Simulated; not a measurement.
# Cs (Im-3m): ballistic conductance, part 2 of 2

Is Cs (Im-3m) a good ballistic conductor?

unnamed code; plane-wave DFT, PBEsol, PAW files; ballistic transport by layer matching (Landauer), zero bias.

So far, lead conductance per cell (G₀): step 3 (current along the normal of (100)) 1.22.

## (4) Current along the normal of (110) (continued)

K parallel (0, 0); listed up to 1.5 Å⁻¹. Im kz of the slowest decaying states against energy, zero at the Fermi level:

```csv
energy (eV),decay 1 (Å⁻¹),decay 2 (Å⁻¹),decay 3 (Å⁻¹),decay 4 (Å⁻¹)
-0.270,0.554,0.693,0.773,0.913
-0.234,0.549,0.689,0.766,0.909
-0.198,0.543,0.685,0.759,0.905
-0.162,0.537,0.680,0.752,0.901
-0.126,0.531,0.676,0.745,0.897
-0.090,0.525,0.672,0.738,0.893
-0.054,0.519,0.668,0.731,0.889
-0.018,0.513,0.663,0.724,0.884
0.018,0.507,0.659,0.716,0.880
0.054,0.0448,0.501,0.655,0.709
0.090,0.0626,0.495,0.650,0.701
0.126,0.0755,0.488,0.646,0.694
0.162,0.0856,0.482,0.641,0.686
0.198,0.0940,0.476,0.637,0.678
0.234,0.101,0.469,0.632,0.670
0.270,0.107,0.463,0.628,0.662
```

The ballistic conductance of the lead is 2.5e14 S/m², 2.7 % under the 2.6e14 S/m² of the last finished run, within the error estimates, leads' steps apart, of 7.5 and 4.8 %.

## (5) Sums over the Fermi surface

This step: plane-wave DFT, PBEsol, PAW files; ballistic transport by layer matching (Landauer), zero bias; Drude sums at 300 K from the states by energy.

Numbers from this step:

- neutral level: -0.002456 eV from the run's Fermi level
- DOS at the Fermi level: 1.375 states/eV a cell
- DOS at the Fermi level per atom: 1.375 states/eV an atom
- plasma energies: 3.063, 3.063, 3.063 eV
- r.m.s. Fermi speed: 539910 m/s
- resistivity × relaxation time, principal values: 5.22e-21, 5.22e-21, 5.22e-21 Ω m s
- resistivity × relaxation time: 5.22e-21 Ω m s

Conductivity over relaxation time, 300 K, Cartesian axes of the cell (S/(m s)):

```
191708000000000000000                     0                     0
                    0 191708000000000000000                     0
                    0                     0 191708000000000000000
```

Density of states, thermal kernel of 300 K against energy, zero at the neutral level; read off at these points:

```csv
energy (eV),"density of states, thermal kernel of 300 K (states/eV a cell)"
-1.50,0.224
-1.35,0.304
-1.20,0.377
-1.05,0.449
-0.95,0.497
-0.80,0.573
-0.65,0.656
-0.50,0.748
-0.35,0.858
-0.20,0.999
-0.05,1.24
0.00,1.37
0.05,1.47
0.20,1.39
0.35,1.27
0.50,1.19
0.65,1.57
0.80,1.97
0.90,3.97
0.95,3.90
1.05,3.07
1.20,2.58
1.35,2.43
1.50,2.52
```

The squared plasma energy, xx = yy = zz by chemical potential, zero at the neutral level:

chemical potential (eV), squared plasma energy, xx = yy = zz (eV²) and a bar:
```
    -1.50        0.5 
    -1.40        0.9 #
    -1.35        1.2 ##
    -1.25        1.7 ####
    -1.20        1.9 ####
    -1.10        2.5 ######
    -1.00        3.1 ########
    -0.95        3.4 #########
    -0.85        4.0 ###########
    -0.75        4.7 #############
    -0.70        5.0 ##############
    -0.60        5.7 ################
    -0.55        6.1 ##################
    -0.45        6.8 ####################
    -0.35        7.5 ######################
    -0.30        7.8 #######################
    -0.20        8.4 #########################
    -0.10        9.0 ###########################
    -0.05        9.2 ###########################
     0.00        9.4 ############################
     0.05        9.5 ############################
     0.10        9.4 ############################
     0.20        9.2 ###########################
     0.30        8.7 ##########################
     0.35        8.4 #########################
     0.45        7.5 ######################
     0.55        6.2 ##################
     0.60        5.4 ###############
     0.70        3.7 ##########
     0.75        3.2 ########
     0.85        3.5 #########
     0.95        5.9 #################
     1.00        6.6 ###################
     1.10        7.2 #####################
     1.20        7.9 #######################
     1.25        8.2 ########################
     1.35        8.9 ##########################
     1.40        9.3 ############################
     1.50       10.0 ##############################
```

The last column is rho x lambda for a spherical Fermi surface alone. Sharvin, by row:

```csv
run,G per area (S/m²),0.75 / (G per area) (Ω m²)
hkl100,2.58e14,2.91e-15
hkl110,2.51e14,2.99e-15
```

## (6) Current along the normal of (100), with changed settings

A repeat with a deliberate mistake in the input, to see how the program answers it.

This step: plane-wave DFT, PBEsol, PAW files; ballistic transport by layer matching (Landauer), zero bias; changed: crystal.atoms[0].symbol = "cs", scf.max_iter = 60.

input.yaml

```yaml
crystal:
  lattice:
    - [6.067, 0.0, 0.0]
    - [0.0, 6.067, 0.0]
    - [0.0, 0.0, 6.067]
  atoms:
    - { symbol: cs, position: [0.0, 0.0, 0.0] }
    - { symbol: Cs, position: [0.5, 0.5, 0.5] }
hamiltonian:
  xc: pbesol
scf:
  occupations: { method: methfessel_paxton, width: 0.1 }
  max_iter: 60
kpoints:
  mp_grid: { grid: [7, 7, 7] }
output:
  transmission:
    leads: [[0, 0]]
    kmesh: [14, 14]
    e_range: [-0.27, 0.27]
    de: 0.036
```

Launch:

```console
dft run input.yaml --threads 2 --pin off --max-ram 4096MiB --backend cpu --events-out ev --progress --plain --runs-dir out
```

Numbers of over 12 decimals in the logs are rounded to 6 here.

What it wrote:

```text
Error: YAML parse error: error: line 7 column 17: `cs` is not an element symbol (H … Og, case-exact)
 --> <input>:7:17
  |
5 |     - [0.0, 0.0, 6.067]
6 |   atoms:
7 |     - { symbol: cs, position: [0.0, 0.0, 0.0] }
  |                 ^ `cs` is not an element symbol (H … Og, case-exact)
8 |     - { symbol: Cs, position: [0.5, 0.5, 0.5] }
9 | hamiltonian:
  |
```

Run time: 0.02 s. Hardware: 2 threads of Intel Xeon 6975P-C (Granite Rapids), shared host; peak memory 0.026 GiB.

The input was rejected at the start.

The program's message: “Error: YAML parse error: error: line 7 column 17: `cs` is not an element symbol (H … Og, case-exact)”

The change that led to it: crystal.atoms[0].symbol = "cs".

## (7) Summary of results

```
Sharvin conductance along the normal of (100) : 2.6e14 S/m²
Sharvin conductance along the normal of (110) : 2.5e14 S/m²
DOS at the Fermi level per atom               : 1.37 states/eV an atom
r.m.s. Fermi speed                            : 5.4e5 m/s
resistivity × relaxation time                 : 5.2e-21 Ω m s
```

**Reading.** Cs (Im-3m) conducts ballistically at 0.25 to 0.26×10¹⁵ S/m², below copper's free-electron value, G0 k_F²/4π = 1.14×10¹⁵ S/m² for k_F = 1.36 Å⁻¹. The mean over these directions is 0.25×10¹⁵ S/m²; for a spherical Fermi surface 3/(4 G/A) would give ρλ = 30×10⁻¹⁶ Ω m², and narrow wires want a small ρλ. The best direction conducts 2.7 % more than the worst; with an error estimate of up to 7.5 % on each value, that isn't resolved. With the measured resistivity, 21 µΩ cm at 300 K (CRC Handbook of Chemistry and Physics, 84th ed., 2003, Electrical Resistivity of Pure Metals), ρτ gives a relaxation time of 25 fs and a mean free path near 13 nm. A ballistic conductance counts channels; it says nothing of how often electrons scatter.

[Logs are printed without paths, hosts, clocks, repeated set-up lines and the standing remarks that a program may print on its own settings, such as how far it seeks lower states.]

[Hosts, paths, dates, database ids (printed as entryN), source tags and the programs' standing remarks are cut or masked in the printed files.]
